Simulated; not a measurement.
# Na2MoO4 (Fd-3m): Cs_Na, q = 0, part 2 of 2

Wanted: the geometry of Cs_Na at charge 0 in Na2MoO4 (Fd-3m), and the states that it brings. We take a cell of 56 host atoms with 1 Na taken out and 1 Cs put in.

Plane-wave PAW DFT, PBEsol; relaxation and single points of a defect supercell.

So far: Set-up; Relaxation, PBEsol.

## Step 3: Levels and charges at this geometry

Level of this step: plane-wave PAW DFT, PBEsol; single point of a neutral defect supercell on the structure relaxed with PBEsol.

The relaxed structure is kept and the sampling changed to a 2×2×2 shifted mesh. This run also reports how far each state near the gap is spread.

The sampling is now a 2×2×2 shifted mesh.

File q0.point/input.yaml:

```yaml
crystal:
  checkpoint: "../q0.relax.run"
  host: checkpoint
basis:
  ecutwfc: 420
  xc_grid: 2
hamiltonian:
  xc: pbesol
kpoints:
  mp_grid: { grid: [2, 2, 2], shift: [0.5, 0.5, 0.5] }
scf:
  occupations: { method: fermi_dirac, width: 0.01 }
  max_iter: 100
output:
  forces: true
  eigenvalues: true
  charged_corrections:
    epsilon: 2.94
    static_epsilon: 6.43
    defect_position: [0.375, 0.625, 0.875]
  eigenstates: { localisation: true }
  populations: true
  band_densities: [{ bands: [v1, v1] }, { bands: [c1, c1] }]
  write_density: true
  write_potential: true
  volumetric_format: npy
  elf: true
checkpoint:
  read: "../q0.relax.run"
  write: "../q0.point.run"
  compress: false
  write_wavefunctions: false
  write_every: 100000
```

Run with:

```sh
$ dft run input.yaml --threads 4 --pin off --max-ram 7536MiB --backend cpu --events-out ev --progress --plain --runs-dir out
```

Numbers of over 12 decimals in the logs are rounded to 6 here.

The program printed:

```text
[...]
crystal.checkpoint: the structure is that of <dir>, a `relax` run, at its step 6: its result, under pbesol at a charge of 0 e; 56 atoms read, 0 with a starting moment; crystal.structure_sha256 for this input is
[...]
Crystal: 56 atoms, lattice volume = 750.032 Å³
Basis set: ecut = 420 eV, 14771 PW (Γ), exchange–correlation on 128×128×128 points (8 copies of the dense FFT grid, shifted against one another)
Bands: 280, of which v1, the nominal top of the filled ones, is band 224 counted from 1 (223 counted from 0)
Symmetry: 1 space group operations
[...]
k-points: 4 of 8 (time reversal used)
[...]
SCF iter   5: F=-84883.986008 eV  HF=-84883.986008 eV  |F-HF|=8.70e-9  |Δ(HF+E_count)|=   1.11e-8  Δρ=2.08e-6  dr2=3.53e-8  ethr=2.23e-11  ⟨swp⟩=7.0  Hψ=5946  notcnv=0
SCF 1 converged in 5 iterations: F = -84883.986008 eV  dr2 = 3.53e-8
[...]
SCF converged after 5 iterations
Free energy (F): -84883.986008 eV
[...]
Internal energy: -84883.986008 eV  (E = F + TS)
E sigma→0 (E₀):  -84883.986008 eV
Fermi energy:    6.897442 eV
[...]
--- Forces (eV/Å), atoms counted from 1 ---
  atom   1  Na     0.00178591    -0.00035544    -0.00098219
  atom   2  Na    -0.00195746     0.00145431    -0.00157390
  [... 1 atom left out ...]
  atom   4  Na     0.00127935    -0.00158518     0.00081861
  [... 1 atom left out ...]
  atom   6  Na    -0.00076761    -0.00085704    -0.00022972
  [... 3 atoms left out ...]
  atom  10  Na    -0.00096442     0.00071371    -0.00150342
  [... 3 atoms left out ...]
  atom  14  Cs    -0.00114690    -0.00086802    -0.00403767
  [... 10 atoms left out ...]
  atom  25  O      0.00320108     0.00098234     0.00380382
  [... 4 atoms left out ...]
  atom  30  O     -0.00335585     0.00366541     0.00352001
  [... 3 atoms left out ...]
  atom  34  O      0.00151627     0.00217211    -0.00189910
  [... 9 atoms left out ...]
  atom  44  O     -0.00261616     0.00028882     0.00416326
  [... 5 atoms left out ...]
  atom  50  O     -0.00234677    -0.00080682    -0.00255810
  [... 3 atoms left out ...]
  atom  54  O      0.00265825    -0.00049753    -0.00161063
  [... 2 atoms left out ...]
  max |Σ_I F_I| component: 5.09e-5 eV/Å
--- Band table (eV) ---
[...]
[... further k-points left out ...]
--- Löwdin populations: 56 sites ---
  site symbol       q [e]
     0     Na      8.2506
     1     Na      8.2733
  [... 1 atom left out ...]
     3     Na      8.2733
  [... 1 atom left out ...]
     5     Na      8.2733
  [... 3 atoms left out ...]
     9     Na      8.2733
  [... 3 atoms left out ...]
    13     Cs      8.0296
  [... 10 atoms left out ...]
    24      O      6.6886
  [... 4 atoms left out ...]
    29      O      6.6884
  [... 3 atoms left out ...]
    33      O      6.6885
  [... 9 atoms left out ...]
    43      O      6.6884
  [... 5 atoms left out ...]
    49      O      6.6886
  [... 3 atoms left out ...]
    53      O      6.6885
  [... 2 atoms left out ...]
  spilling = 0.004849 (of n_electrons = 448.000000)
--- Band densities, each state counted as filled ---
  window                                       electrons  max residual (eV)  cut levels
  bands: [v1, v1]                               2.000000             1.1e-9           1
  bands: [c1, c1]                               2.000000             6.5e-5           0
```

Wall time 91 s (4 threads of Arm Neoverse N1, shared host); peak memory 3.8 GiB; 6 min of CPU time.

In the SCF lines HF is the Harris–Foulkes energy and dr2 the Hartree energy of the density residual, in eV; the loop may stop once dr2 is under the threshold and the program's other checks hold. Hψ counts applications of the Hamiltonian.

Under PBEsol at a 2×2×2 shifted mesh the largest force component on this structure is 0.01 eV/Å.

States next to the filling edge at the first k-point, on the run's own zero (eigenstates.tsv). The participation number counts the atoms that a state is spread over, of 56; bands count from 0.

```
spin  band  energy (eV)  occupation  participation  largest share on  share
both   218        4.522        2.00           18.2               O47   0.12
both   219        4.531        2.00           26.1               O50   0.08
both   220        4.542        2.00           21.8               O27   0.10
both   221        4.574        2.00           25.9               O49   0.06
both   222        4.651        2.00           14.1               O50   0.15
both   223        4.737        2.00           19.2               O54   0.09
both   224        9.056        0.00           21.6              Mo19   0.09
both   225        9.093        0.00           17.0              Mo21   0.13
both   226        9.102        0.00           14.2              Mo19   0.16
both   227        9.111        0.00           14.9              Mo17   0.14
both   228        9.127        0.00           18.5              Mo20   0.10
```

Under PBEsol at the first k-point of a 2×2×2 shifted mesh, the highest filled state is spread over 19 of 56 atoms, and the lowest empty one, 4.32 eV above it, is spread over 22 of 56 atoms.

Löwdin populations of the atoms near the centre, and their excess over far atoms of the same element, which can also hold differences between inequivalent host sites (the log counts sites from 0):

```
atom  distance from the centre (Å)  electrons  excess
Cs14                          0.01      8.030       -
 O50                          2.72      6.689  -0.016
 O44                          2.72      6.688  -0.016
 O54                          2.73      6.688  -0.016
 O30                          2.73      6.688  -0.016
 O34                          2.74      6.689  -0.016
 O25                          2.74      6.689  -0.016
 Na4                          3.26      8.273   0.019
```

Smooth density of the highest filled band in the ac plane at fractional y = 0.625, through the centre, with atoms of Na and Cs and O within 0.45 Å of it.

Ten steps, logarithmic in the rise over the least value, from '0' (0.00 Å⁻³) to '9' (0.18 Å⁻³), each cell a mean:
```
3344322444432222233322223
6687523554443235566432234
8999523440243247999632235
7877422432453248988532234
5543322344553235655432223
2222222233332223332222222
2222222222222222222223432
2222222234432222222236642
2222222358853222222246742
2222222369963222222246522
2222222479843222222234322
2222222468742222222222222
2222222345532222322222222
2224532223322344542222222
2456742222222367643222222
2466542222222356432222222
2343322334322233222222222
2222222357642222222222222
2222222479852222222223332
2222223479742222222224543
2222223589732222222235653
2222222466532222222246742
2222222233222222222235532
2222222222222222222222322
```
Columns run along a (9.1 Å), rows up along c (9.1 Å). Atoms in or near the plane, at fractional coordinates: Na at (0.12, 0.62), Na at (0.63, 0.13), Cs at (0.37, 0.88), Na at (0.87, 0.37), O at (0.38, 0.57), O at (0.88, 0.12), O at (0.07, 0.88), O at (0.62, 0.38), O at (0.13, 0.37), O at (0.67, 0.87), O at (0.37, 0.18), O at (0.87, 0.63).

Smooth density of the lowest empty band in the ac plane at fractional y = 0.625, through the centre, with atoms of Na and Cs and O within 0.45 Å of it.

Ten steps, logarithmic in the rise over the least value, from '0' (0.000 Å⁻³) to '9' (0.050 Å⁻³), each cell a mean:
```
4112100111001221134321035
3476410232210234377421012
7998520221220247899421013
7966420122220147976200124
5532321012220024522430123
2211121100000000004541011
0000112222100000103531111
1000011245420001101224653
2011001257740011100268874
2011000158840111111478554
1000001489711100112355211
0122102478524420223333100
0134311343135523443321000
0157620121013227864211000
1258620111000147853102200
3588411100110168610001211
3566235411321146520000112
3332145425642023310000233
3210023259852001111101343
2110000269741000001233664
1011110389620001101367884
0001100256531101101367651
3011000023322110000134213
4100000000111111011100035
```
Columns run along a (9.1 Å), rows up along c (9.1 Å). Atoms in or near the plane, at fractional coordinates: Na at (0.12, 0.62), Na at (0.63, 0.13), Cs at (0.37, 0.88), Na at (0.87, 0.37), O at (0.38, 0.57), O at (0.88, 0.12), O at (0.07, 0.88), O at (0.62, 0.38), O at (0.13, 0.37), O at (0.67, 0.87), O at (0.37, 0.18), O at (0.87, 0.63).

Electrostatic potential energy in the ac plane at fractional y = 0.625, through the centre, with atoms of Na and Cs and O within 0.45 Å of it. With pseudopotentials it is smooth inside the atoms' cores, unlike the true potential.

Ten even steps from '_' (-44 eV) to '@' (11 eV), each cell a mean:
```
%%%%%%@@@@@@@@##++++++**%%@@@@@@@@@@@@@@@@@@@@%%%%
##----**@@@@%%++==++==++##@@@@%%++==##@@@@@@@@@@@@
++____==@@@@##==++++++==**@@@@++..__--@@@@@@@@@@@@
##::::++@@@@##++++++++==##@@@@**....==%%@@@@@@@@@@
@@####@@@@@@%%**++====++%%@@@@@@**++##%%%%@@@@@@@@
@@@@@@@@@@@@@@%%##**##%%@@@@@@@@@@%%%%%%%%@@@@@@@@
@@@@%%%%%%@@@@@@@@@@@@@@@@@@@@@@@@%%%%%%%%%%%%@@@@
@@%%==--**%%@@@@@@@@@@@@@@@@@@@@@@@@%%%%##====##@@
@@**____::##@@@@##++**@@@@@@@@@@@@@@@@@@++__..++@@
@@**..__--%%@@%%--__..**@@@@@@@@@@@@@@@@**::::**@@
@@%%**++##@@@@@@--__..**%%%%@@@@@@@@@@@@@@####@@@@
@@@@@@@@@@@@@@@@%%++**%%%%%%%%@@@@@@@@@@@@@@@@@@@@
@@@@@@@@@@@@@@@@@@@@@@%%%%%%%%%%@@@@@@@@@@%%%%%%@@
@@@@**==**@@@@@@@@@@@@@@%%%%**--==%%@@@@##--::**%%
@@##::__::%%@@@@@@@@@@@@@@%%--__..**@@%%==____--%%
@@%%--..--%%@@@@@@@@@@@@@@@@++::--##@@@@++..__==%%
@@@@##**##%%%%%%@@@@@@@@@@@@@@##%%@@@@@@%%****%%@@
@@@@@@@@%%%%%%%%%%%%@@@@@@@@@@@@@@@@@@@@@@@@@@@@@@
@@@@@@@@@@%%%%##==::==%%@@@@%%%%%%%%@@@@@@@@@@@@@@
@@@@@@@@@@@@@@##::__::##@@@@**::::**@@@@%%++==##@@
@@@@@@@@@@@@@@%%==::==%%@@%%--____--%%@@**..__--@@
@@@@@@@@@@@@@@@@%%##%%@@@@%%++__..++%%@@##::..==%%
%%@@@@@@@@@@@@@@@@@@@@@@@@@@%%**##%%@@@@@@##**%%%%
%%%%@@@@@@@@@@@@%%%%%%%%@@@@@@@@@@@@@@@@@@@@@@%%%%
```
Columns run along a (9.1 Å; values clipped at the 3rd and 97th percentile), rows up along c (9.1 Å). Atoms in or near the plane, at fractional coordinates: Na at (0.12, 0.62), Na at (0.63, 0.13), Cs at (0.37, 0.88), Na at (0.87, 0.37), O at (0.38, 0.57), O at (0.88, 0.12), O at (0.07, 0.88), O at (0.62, 0.38), O at (0.13, 0.37), O at (0.67, 0.87), O at (0.37, 0.18), O at (0.87, 0.63).

From the caveats of place-levels on the PBEsol run of this state at a 2×2×2 shifted mesh, each cut to its opening words:

- charge 0: its alignment with the host at atomic sites is doubtful: the mean over the far sites moves by -0.1375 eV from their farther parts to their nearer, more than [...]

## Step 4: Outcome

| Quantity | Value |
| --- | --- |
| charge | 0 |
| total moment | none, the run has no spin polarisation |
| energy gained in the first finished relaxation of this state as set up | 3.63 eV, from the randomly displaced start |
| largest displacement from the ideal sites | 0.36 Å |
| neighbours of Cs14 | O 2.73, O 2.73, O 2.73, O 2.73, O 2.73, O 2.73 Å |
| move of Cs14 off its site | 0.00 Å |
| highest filled state at the first k-point | spread over 19 of 56 atoms |
| lowest empty state at the first k-point | 4.32 eV above it, spread over 22 of 56 atoms |

**Reading.** At charge 0 the cell relaxes by 3.63 eV from its start (a figure that depends in part on that start) in its first finished relaxation; after the last one (PBEsol) atoms stand up to 0.36 Å from the ideal sites; at the first k-point the highest filled state is spread over 19 of 56 atoms and the lowest empty one lies 4.32 eV above it. place-levels (PBEsol) holds charge 0 at 0 μB, and puts (+1/0) at 0.00 eV (with band filling) and (0/−1) at 4.49 eV (with band filling) above the valence top, with a gap of 4.45 eV. The energy fell by 3.629 eV from the randomly displaced start; against the sites as typed, O54 ends farthest off, by 0.36 Å, once the mean shift is taken out. Limits: PBEsol makes the gap too small and tends to spread out bound carriers; spin–orbit coupling, which can matter with heavy atoms, is left out.

[Logs are printed without paths, hosts, clocks, repeated set-up lines and the standing remarks that a program may print on its own settings, such as how far it seeks lower states.]

[Hosts, paths, dates, database ids (printed as entryN), source tags and the programs' standing remarks are cut or masked in the printed files.]

[A defect's name tells the site on which it was built; relaxed atoms can leave that site.]

[For some hosts the program warned that the k-mesh of the response run may be too coarse for force constants and the static dielectric constant; such warnings are not shown here.]
